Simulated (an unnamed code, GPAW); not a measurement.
# Polarisability and absorbance of two-dimensional InGaSeS (model structure)

Wanted: the polarisability per area and the absorbance of a InGaSeS (model structure) sheet. The structure is a model built here, which may or may not match a known phase. The cell is first relaxed with the unnamed code.

Method: DFT, PBE, plane-wave PAW (GPAW data sets), scalar-relativistic, RPA, optical limit, in GPAW 26.7.0.

## 1. Set-up

The cell holds 4 atoms: 1 In, 1 Se, 1 Ga and 1 S. Cell: a = 3.870 Å, b = 3.870 Å, c = 33.588 Å, α = 90.0°, β = 90.0°, γ = 120.0°. The Ga of the upper face replaced by In in a single layer of Ga2SeS. Vacuum lies along c. The height across the vacuum is the one that the program set for its solve, not the one typed.

## 2. Relaxation

The structure was built or cut out here, so it is relaxed before any spectrum is computed.

This step: DFT, PBE, plane-wave PAW, default files, scalar-relativistic, relaxation (unnamed code).

Input file input.yaml:

```yaml
crystal:
  lattice:
    - [3.8702426644, 0.0, 0.0]
    - [-1.9351213322, 3.3517284662, 0.0]
    - [0.0, 0.0, 20.71316188]
  atoms:
    - { symbol: In, position: [0.6666666667, 0.3333333333, 0.56640308] }
    - { symbol: Se, position: [0.0, 0.0, 0.38186133] }
    - { symbol: Ga, position: [0.6666666667, 0.3333333333, 0.44242972] }
    - { symbol: S, position: [0.0, 0.0, 0.61813867] }
  periodic: [true, true, false]
kpoints:
  mp_grid: { grid: [7, 7, 1] }
scf:
  occupations: { method: fermi_dirac, width: 0.05 }
hamiltonian:
  xc: pbe
output:
  forces: true
  stress: true
relax:
  f_tol: 0.02
  max_steps: 50
  cell: {}
```

Command:

```sh
> dft run input.yaml --threads 1 --pin off --max-ram 4096MiB --backend cpu --events-out ev --progress --plain --runs-dir out
```

Numbers of over 12 decimals in the logs are rounded to 6 here.

The log of the run:

```text
Warning: crystal.periodic: the lattice vector that does not repeat stood 0.000° off the slab's normal, 20.713 Å along it as the deck builds it. The run solves the slab on a vector along the normal, 33.588 Å long, with every atom where it was (on the deck's vector they left 15.82 Å outside them, and the widest stretch free of ions among them is 2.57 Å). A fractional position that the run reports is one of the run's ce [...]
crystal.periodic: the lattice vector that does not repeat stood 0.000° off the slab's normal, 20.713 Å along it as the deck builds it. The run solves the slab on a vector along the normal, 33.588 Å long, with every atom where it was (on the deck's vector they left 15.82 Å outside them, and the widest stretch free of ions among them is 2.57 Å). A fractional position that the run reports is one of the run's cell, which [...]
Engine: dft, aarch64-unknown-linux-gnu
Pseudopotentials: kind: paw
Pseudopotential: In, paw, valence charge 13, recommended cutoff 420 eV (normal), In.paw
Pseudopotential: Se, paw, valence charge 16, recommended cutoff 420 eV (normal), Se.paw
Pseudopotential: Ga, paw, valence charge 13, recommended cutoff 420 eV (normal), Ga.paw
Pseudopotential: S, paw, valence charge 6, recommended cutoff 420 eV (normal), S.paw
Functional definition: PBE
  parameter kappa = 0.804
  parameter beta = 0.066725
  exchange = pbe_x(kappa = kappa, mu = beta*pi^2/3)
  correlation = pbe_c(beta = beta)
Crystal: 4 atoms, lattice volume = 435.705 Å³
Basis set: ecut = 420 eV, 8621 PW (Γ), exchange–correlation on 54×54×450 points (8 copies of the dense FFT grid, shifted against one another)
Bands: 29, of which v1, the nominal top of the filled ones, is band 24 counted from 1 (23 counted from 0)
Symmetry: 6 space group operations
Space group: P3m1 (ITA 156), of the structure as read, at distance tolerance 7.6e-5 Å
k-points: 8 of 49 (time reversal used)
Non-local potential: In, projectors of the file, l = 0: 2, l = 1: 2, l = 2: 2, l = 3: 2
Non-local potential: Se, projectors of the file, l = 0: 2, l = 1: 2, l = 2: 3, l = 3: 1
Non-local potential: Ga, projectors of the file, l = 0: 2, l = 1: 2, l = 2: 3, l = 3: 1
Non-local potential: S, projectors of the file, l = 0: 2, l = 1: 2, l = 2: 2
PAW form: soft (Blöchl's): semilocal exchange-correlation on the pseudo side does not see the compensation charge
PAW one-centre angular grid: In, 590 points (default); XC on 64 Gauss nodes
PAW one-centre angular grid: Se, 590 points (default); XC on 64 Gauss nodes
PAW one-centre angular grid: Ga, 590 points (default); XC on 64 Gauss nodes
PAW one-centre angular grid: S, 110 points (default); XC on 64 Gauss nodes
Initial density: superposition of atomic densities (neutral atoms: chi_scale 0, normalization atom), corrected by the library's trained network
Initial wavefunctions: pseudopotential atomic-orbital guess
Functional: x = pbe(κ = 0.804, μ = 0.219515), c = pbe(β = 0.066725)
SCF iter   1: F=—  HF=-15754.114671 eV  |F-HF|=—  |Δ(HF+E_count)|=         —  Δρ=1.47e-3  dr2=1.42e-1  ethr=1.77e-3  ⟨swp⟩=11.0  Hψ=1443  notcnv=0
preconditioner: auto → Resta (q_TF=auto, 1.889 Å⁻¹)  ε∞=1.6  [insulator: Δε(μ)=1.671 eV  Ē_g=13.852 eV  σ=0.050 eV  W_gap=1.00  n_scr=38 (ndim 8)  ℏωp=11.0 eV  f_vac=0.746  D(μ)=0.00/eV (n_scr^D=0)  ε∞_Penn≈1.6  vacuum switching on, ρ_ref=1.4e-2 e/Å³]
SCF iter   2: F=—  HF=-15754.152927 eV  |F-HF|=—  |Δ(HF+E_count)|=   3.83e-2  Δρ=2.85e-3  dr2=4.92e-1  ethr=2.96e-4  ⟨swp⟩=4.8  Hψ=525  notcnv=0  defer=6  recentre
SCF iter   3: F=—  HF=-15754.099132 eV  |F-HF|=—  |Δ(HF+E_count)|=   5.38e-2  Δρ=4.44e-4  dr2=2.33e-3  ethr=2.96e-4  ⟨swp⟩=3.9  Hψ=369  notcnv=0  defer=5
SCF iter   4: F=—  HF=-15754.099643 eV  |F-HF|=—  |Δ(HF+E_count)|=   5.10e-4  Δρ=1.87e-4  dr2=3.59e-4  ethr=4.85e-6  ⟨swp⟩=3.2  Hψ=511  notcnv=0  defer=6
SCF iter   5: F=—  HF=-15754.099716 eV  |F-HF|=—  |Δ(HF+E_count)|=   7.36e-5  Δρ=8.92e-5  dr2=3.67e-5  ethr=7.48e-7  ⟨swp⟩=3.0  Hψ=412  notcnv=0  defer=6
SCF iter   6: F=—  HF=-15754.099745 eV  |F-HF|=—  |Δ(HF+E_count)|=   2.87e-5  Δρ=3.49e-5  dr2=2.58e-5  ethr=7.65e-8  ⟨swp⟩=3.4  Hψ=480  notcnv=0  defer=6
SCF iter   7: F=—  HF=-15754.099742 eV  |F-HF|=—  |Δ(HF+E_count)|=   3.11e-6  Δρ=9.76e-6  dr2=8.61e-7  ethr=5.38e-8  ⟨swp⟩=2.0  Hψ=265  notcnv=0  defer=6
SCF iter   8: F=—  HF=-15754.099742 eV  |F-HF|=—  |Δ(HF+E_count)|=   5.74e-7  Δρ=5.69e-6  dr2=1.91e-7  ethr=1.79e-9  ⟨swp⟩=3.2  Hψ=485  notcnv=0  defer=6
SCF iter   9: F=-15754.099743 eV  HF=-15754.099743 eV  |F-HF|=2.11e-8  |Δ(HF+E_count)|=   7.87e-8  Δρ=1.25e-6  dr2=7.57e-9  ethr=2.08e-10  ⟨swp⟩=6.1  Hψ=1023  notcnv=0
SCF 1 converged in 9 iterations: F = -15754.099743 eV  dr2 = 7.57e-9
  greatest PAW one-centre occupation: 1.000 electrons in one spin orbital (limit 2), on the Se atom at site 1 (counted from 0), in its partial waves of l = 2
relax step   1: F+E_penalty+E_count = -15754.09974259 eV  Δ(F+E_penalty+E_count) = +0.000e0 eV  max|allowed force component| = 1.229e0 eV/Å  Δτ_max = 0.0000 Å  P = +0.734 N/m  Ω = 435.705 Å³  fix = [c, alpha, beta]  reactions: c +0.000 N/m  (9 SCF iters, dr2 threshold 1.00e-7 eV, accepted)
Crystal: 4 atoms, lattice volume = 437.578 Å³
Basis set: ecut = 420 eV, 8681 PW (Γ), exchange–correlation on 54×54×450 points (8 copies of the dense FFT grid, shifted against one another)
Initial density: handed on by an earlier stage of this run
Initial wavefunctions: those handed on with the density
iter 1 solved again at ethr=8.85e-4 eV; its pass at ethr=3.10e-3 eV (dr2=4.25e-1 eV) is discarded
SCF iter   1: F=—  HF=-15754.240034 eV  |F-HF|=—  |Δ(HF+E_count)|=         —  Δρ=4.27e-3  dr2=4.19e-1  ethr=8.85e-4  ⟨swp⟩=1.9  Hψ=1469  notcnv=0
preconditioner: auto → Resta (q_TF=auto, 1.888 Å⁻¹)  ε∞=1.6  [insulator: Δε(μ)=1.572 eV  Ē_g=13.814 eV  σ=0.050 eV  W_gap=1.00  n_scr=38 (ndim 8)  ℏωp=10.9 eV  f_vac=0.743  D(μ)=0.00/eV (n_scr^D=0)  ε∞_Penn≈1.6  vacuum switching on, ρ_ref=1.4e-2 e/Å³]
SCF iter   2: F=—  HF=-15754.355359 eV  |F-HF|=—  |Δ(HF+E_count)|=   1.15e-1  Δρ=6.00e-3  dr2=1.71e0  ethr=8.72e-4  ⟨swp⟩=5.2  Hψ=607  notcnv=0  defer=4  recentre
SCF iter   3: F=—  HF=-15754.196018 eV  |F-HF|=—  |Δ(HF+E_count)|=   1.59e-1  Δρ=2.74e-3  dr2=5.76e-2  ethr=8.72e-4  ⟨swp⟩=4.8  Hψ=411  notcnv=0  defer=6
SCF iter   4: F=—  HF=-15754.188065 eV  |F-HF|=—  |Δ(HF+E_count)|=   7.95e-3  Δρ=5.06e-4  dr2=8.79e-4  ethr=1.20e-4  ⟨swp⟩=3.8  Hψ=420  notcnv=0  defer=6
SCF iter   5: F=—  HF=-15754.188048 eV  |F-HF|=—  |Δ(HF+E_count)|=   1.70e-5  Δρ=1.79e-4  dr2=1.28e-4  ethr=1.83e-6  ⟨swp⟩=3.0  Hψ=468  notcnv=0  defer=6
SCF iter   6: F=—  HF=-15754.188021 eV  |F-HF|=—  |Δ(HF+E_count)|=   2.69e-5  Δρ=5.63e-5  dr2=2.84e-5  ethr=2.68e-7  ⟨swp⟩=2.5  Hψ=434  notcnv=0  defer=6
SCF iter   7: F=—  HF=-15754.188019 eV  |F-HF|=—  |Δ(HF+E_count)|=   2.70e-6  Δρ=2.37e-5  dr2=5.40e-6  ethr=5.92e-8  ⟨swp⟩=3.0  Hψ=467  notcnv=0  defer=6
SCF iter   8: F=—  HF=-15754.188019 eV  |F-HF|=—  |Δ(HF+E_count)|=   6.73e-7  Δρ=1.32e-5  dr2=1.10e-6  ethr=1.13e-8  ⟨swp⟩=3.4  Hψ=469  notcnv=0  defer=6
SCF iter   9: F=-15754.188019 eV  HF=-15754.188019 eV  |F-HF|=3.23e-8  |Δ(HF+E_count)|=   3.67e-8  Δρ=5.05e-6  dr2=5.93e-8  ethr=8.33e-10  ⟨swp⟩=6.2  Hψ=1055  notcnv=0
SCF 2 converged in 9 iterations: F = -15754.188019 eV  dr2 = 5.93e-8
relax step   2: F+E_penalty+E_count = -15754.18801918 eV  Δ(F+E_penalty+E_count) = -8.828e-2 eV  max|allowed force component| = 6.547e-1 eV/Å  Δτ_max = 0.1470 Å  P = -0.115 N/m  Ω = 437.578 Å³  energy of the carried Pulay correction = -8.367e-5 eV  fix = [c, alpha, beta]  reactions: c -0.000 N/m  (9 SCF iters, dr2 threshold 4.00e-7 eV, accepted)
Crystal: 4 atoms, lattice volume = 435.718 Å³
iter 1 solved again at ethr=8.61e-5 eV; its pass at ethr=3.10e-3 eV (dr2=4.13e-2 eV) is discarded
SCF iter   1: F=—  HF=-15754.221300 eV  |F-HF|=—  |Δ(HF+E_count)|=         —  Δρ=1.26e-3  dr2=4.13e-2  ethr=8.61e-5  ⟨swp⟩=2.5  Hψ=1330  notcnv=0
preconditioner: auto → Resta (q_TF=auto, 1.889 Å⁻¹)  ε∞=1.6  [insulator: Δε(μ)=1.570 eV  Ē_g=13.770 eV  σ=0.050 eV  W_gap=1.00  n_scr=38 (ndim 8)  ℏωp=11.0 eV  f_vac=0.744  D(μ)=0.00/eV (n_scr^D=0)  ε∞_Penn≈1.6  vacuum switching on, ρ_ref=1.4e-2 e/Å³]
SCF iter   2: F=—  HF=-15754.231551 eV  |F-HF|=—  |Δ(HF+E_count)|=   1.03e-2  Δρ=1.83e-3  dr2=1.49e-1  ethr=8.61e-5  ⟨swp⟩=5.1  Hψ=422  notcnv=0  defer=1  recentre
SCF iter   3: F=—  HF=-15754.216902 eV  |F-HF|=—  |Δ(HF+E_count)|=   1.46e-2  Δρ=8.27e-4  dr2=5.35e-3  ethr=8.61e-5  ⟨swp⟩=4.5  Hψ=387  notcnv=0  defer=6
SCF iter   4: F=—  HF=-15754.215841 eV  |F-HF|=—  |Δ(HF+E_count)|=   1.06e-3  Δρ=1.26e-4  dr2=4.49e-5  ethr=1.11e-5  ⟨swp⟩=2.4  Hψ=415  notcnv=0  defer=4
SCF iter   5: F=—  HF=-15754.215819 eV  |F-HF|=—  |Δ(HF+E_count)|=   2.26e-5  Δρ=5.08e-5  dr2=1.55e-5  ethr=9.36e-8  ⟨swp⟩=3.0  Hψ=496  notcnv=0  defer=4
SCF iter   6: F=—  HF=-15754.215815 eV  |F-HF|=—  |Δ(HF+E_count)|=   3.59e-6  Δρ=2.12e-5  dr2=2.52e-6  ethr=3.23e-8  ⟨swp⟩=2.8  Hψ=420  notcnv=0  defer=4
SCF iter   7: F=—  HF=-15754.215815 eV  |F-HF|=—  |Δ(HF+E_count)|=   2.36e-7  Δρ=8.28e-6  dr2=6.20e-7  ethr=5.26e-9  ⟨swp⟩=2.8  Hψ=452  notcnv=0  defer=4
SCF iter   8: F=-15754.215815 eV  HF=-15754.215815 eV  |F-HF|=1.59e-8  |Δ(HF+E_count)|=   1.66e-7  Δρ=2.36e-6  dr2=4.20e-8  ethr=8.33e-10  ⟨swp⟩=6.0  Hψ=1016  notcnv=0
SCF 3 converged in 8 iterations: F = -15754.215815 eV  dr2 = 4.20e-8
relax step   3: F+E_penalty+E_count = -15754.21581524 eV  Δ(F+E_penalty+E_count) = -2.780e-2 eV  max|allowed force component| = 3.611e-2 eV/Å  Δτ_max = 0.0429 Å  P = -0.097 N/m  Ω = 435.718 Å³  energy of the carried Pulay correction = -5.872e-7 eV  fix = [c, alpha, beta]  reactions: c -0.000 N/m  (8 SCF iters, dr2 threshold 4.00e-7 eV, accepted)
[...]
relax step   4: F+E_penalty+E_count = -15754.21606659 eV  Δ(F+E_penalty+E_count) = -2.514e-4 eV  max|allowed force component| = 6.692e-3 eV/Å  Δτ_max = 0.0043 Å  P = -0.047 N/m  Ω = 435.212 Å³  energy of the carried Pulay correction = +2.206e-5 eV  fix = [c, alpha, beta]  reactions: c -0.000 N/m  (6 SCF iters, dr2 threshold 8.15e-8 eV, accepted)
Initial wavefunctions: pseudopotential atomic-orbital guess (no wavefunctions were taken with the density)
iter 1 solved again at ethr=6.52e-7 eV; its pass at ethr=3.10e-3 eV (dr2=3.13e-4 eV) is discarded
SCF iter   1: F=—  HF=-15754.216102 eV  |F-HF|=—  |Δ(HF+E_count)|=         —  Δρ=2.31e-6  dr2=3.83e-8  ethr=6.52e-7  ⟨swp⟩=4.9  Hψ=2275  notcnv=0
eigensolver tolerance schedule: the retry pair's looser diagonalisation over-reported the residual by 8169.10 of it (diagonalisation noise at an unbounded share of the residual, at the tolerance the schedule requests for it); recorded, not acted on — ethr = c·dr2/N_el stays at c = 1.0e-1
preconditioner: auto → Resta (q_TF=auto, 1.889 Å⁻¹)  ε∞=1.6  [insulator: Δε(μ)=1.639 eV  Ē_g=13.787 eV  σ=0.050 eV  W_gap=1.00  n_scr=38 (ndim 8)  ℏωp=11.0 eV  f_vac=0.744  D(μ)=0.00/eV (n_scr^D=0)  ε∞_Penn≈1.6  vacuum switching on, ρ_ref=1.4e-2 e/Å³]
SCF iter   2: F=—  HF=-15754.216042 eV  |F-HF|=—  |Δ(HF+E_count)|=   5.97e-5  Δρ=1.68e-6  dr2=8.35e-8  ethr=7.98e-11  ⟨swp⟩=4.9  Hψ=820  notcnv=0
SCF iter   3: F=—  HF=-15754.216042 eV  |F-HF|=—  |Δ(HF+E_count)|=   8.12e-9  Δρ=1.10e-6  dr2=1.50e-8  ethr=7.98e-11  ⟨swp⟩=2.2  Hψ=294  notcnv=0
SCF iter   4: F=—  HF=-15754.216042 eV  |F-HF|=—  |Δ(HF+E_count)|=  4.26e-10  Δρ=6.59e-7  dr2=5.71e-9  ethr=3.13e-11  ⟨swp⟩=2.5  Hψ=388  notcnv=0
SCF iter   5: F=—  HF=-15754.216042 eV  |F-HF|=—  |Δ(HF+E_count)|=  3.51e-10  Δρ=2.83e-7  dr2=9.97e-10  ethr=1.19e-11  ⟨swp⟩=2.2  Hψ=391  notcnv=0
SCF iter   6: F=—  HF=-15754.216042 eV  |F-HF|=—  |Δ(HF+E_count)|=  2.38e-10  Δρ=1.40e-7  dr2=2.57e-10  ethr=2.08e-12  ⟨swp⟩=2.2  Hψ=321  notcnv=0
SCF iter   7: F=—  HF=-15754.216042 eV  |F-HF|=—  |Δ(HF+E_count)|=  7.28e-12  Δρ=9.57e-8  dr2=5.63e-11  ethr=1.00e-12  ⟨swp⟩=1.9  Hψ=273  notcnv=0
SCF iter   8: F=-15754.216042 eV  HF=-15754.216042 eV  |F-HF|=9.46e-11  |Δ(HF+E_count)|=  1.46e-11  Δρ=3.03e-8  dr2=3.26e-12  ethr=1.00e-12  ⟨swp⟩=7.8  Hψ=1498  notcnv=0
SCF 5 converged in 8 iterations: F = -15754.216042 eV  dr2 = 3.26e-12
relax step   5: F+E_penalty+E_count = -15754.21604232 eV  Δ(F+E_penalty+E_count) = +2.427e-5 eV  max|allowed force component| = 6.579e-3 eV/Å  Δτ_max = 0.0000 Å  P = -0.047 N/m  Ω = 435.212 Å³  fix = [c, alpha, beta]  reactions: c -0.000 N/m  stress off target by 4.72e-2 N/m on what of the cell is left free  SCF on the basis re-selected at this cell (its energy is not comparable with the rows above)  (8 SCF iters)
basis re-selected at this cell: Δ(F+E_penalty+E_count) = +2.427e-5 eV, ΔP = -0.001 N/m vs the last step (what re-selecting the basis moved, of the pressure what is left beyond the Pulay correction that the steps carried, after the strain that the cell walked since its last selection, with what the two solves' SCF thresholds leave and, on support functions, any second-order correction that the steps lacked; it is no m [...]
SCF converged after 8 iterations
Free energy (F): -15754.216042 eV
Harris-Foulkes:  -15754.216042 eV  (|F-HF|=9.46e-11)
Internal energy: -15754.216042 eV  (E = F + TS)
E sigma→0 (E₀):  -15754.216042 eV
Entropy (-TS):   -0.000000 eV (-0.000 meV/atom)
Fermi energy:    -5.217355 eV
--- Per-component energies (eV) ---
  E_band       = -1124.611204
  E_kinetic    = 581.436822
  E_local      = -105496.137311  (includes V_loc(G=0)·N_el)
  E_nonlocal   = 225.201721
  E_hartree    = 52203.742025
  E_xc         = -484.049449
  E_vxc        = -340.606154  (∫ρ·V_xc dr)
  E_paw        = -8656.212096  (= ΣΔE_a)
  E_vpaw       = -501.989723  (= ΣTr[D̂ρ^β])
  E_aug_tail   = -0.000671  (compensation charges beyond the density's cutoff)
  E_ewald      = 45871.802917
  E_smearing   = -0.000000  (= −TS)
  E_closure    = 0.000000  (closes the sum)
  Σ components = -15754.216042   (vs F -15754.216042, Δ=0.00e0)
--- Forces (eV/Å), atoms counted from 1 ---
  atom   1  In    -0.00000000     0.00000000     0.00366104
  atom   2  Se     0.00000000    -0.00000000     0.00545881
  atom   3  Ga    -0.00000000     0.00000000    -0.00657919
  atom   4  S      0.00000000    -0.00000000    -0.00254089
  max |Σ_I F_I| component: 2.13e-7 eV/Å
--- 2D stress c σ (N/m, compression-positive) ---
       -0.047224      -0.000000      -0.000000
       -0.000000      -0.047224      -0.000000
       -0.000000      -0.000000      -0.000000
  P = ½ c Tr σ = -0.0472 N/m
--- Relaxed structure (4 steps of the walk, 4 accepted, 1 SCFs on fresh bases) ---
  F+E_penalty+E_count = -15754.21604232 eV   max|allowed force component| = 6.579e-3 eV/Å   (the final SCF, on the basis selected at the relaxed cell)
  cell:  # Å, volume = 435.2124 Å³
    - [3.868054, 0, 0]
    - [-1.934027, 3.349833, 0]
    - [0, 0, 33.588102]
  atoms:
    - { symbol: In, position: [0.666667, 0.333333, 0.348850] }
    - { symbol: Se, position: [2.3129646344203312e-17, 4.625929271425604e-18, 0.235428] }
    - { symbol: Ga, position: [0.666667, 0.333333, 0.269869] }
    - { symbol: S, position: [2.3129646344203312e-17, 4.6259292714255995e-18, 0.384663] }
```

Wall time 47 s (1 thread of Arm Neoverse V2, shared host); peak memory 0.57 GiB.

With the open boundary the program solves in a cell lengthened to 33.6 Å along the normal; volumes below are of that cell.

Step by step:

```csv
step,energy less that of the first step (eV),largest force component (eV/Å),volume (Å³)
1,0.0000,1.2288,435.70
2,-0.0883,0.6547,437.58
3,-0.1161,0.0361,435.72
4,-0.1163,0.0067,435.21
5*,-0.1163,0.0066,435.21
```

Relaxation steps marked * repeat the geometry before them on a plane-wave basis chosen anew for their cell, so energy and pressure can jump there.

The run keeps the 6 symmetry operations that it works with, so distortions that break them were not tested.

```
cell as run  before  after  change
      a (Å)   3.870  3.868  -0.1 %
      b (Å)   3.870  3.868  -0.1 %
```

The atoms that moved most (Å, along periodic axes as changes of fractional coordinates times the final cell, across vacuum about the mean position):

| atom | dx | dy | dz | length |
| --- | --- | --- | --- | --- |
| S4 | 0.000 | 0.000 | 0.117 | 0.117 |
| Ga3 | 0.000 | 0.000 | -0.100 | 0.100 |
| In1 | 0.000 | 0.000 | -0.015 | 0.015 |

Final coordinates:

```xyz
4
Lattice="3.8681 0.0000 0.0000 -1.9340 3.3498 0.0000 0.0000 0.0000 33.5881" Properties=species:S:1:pos:R:3
In    1.9340    1.1166   11.7172
Se    0.0000    0.0000    7.9076
Ga    1.9340    1.1166    9.0644
S     0.0000    0.0000   12.9201
```

The relaxation ends with a largest force component of 0.0066 eV/Å.

[end of part 1 of 2]

[Machine, clock and banner lines and Python warnings are left out of the logs.]

[Logs are printed without paths, hosts, clocks, repeated set-up lines and the standing remarks that a program may print on its own settings, such as how far it seeks lower states.]

[Hosts, paths, dates, database ids (printed as entryN), source tags and the programs' standing remarks are cut or masked in the printed files.]
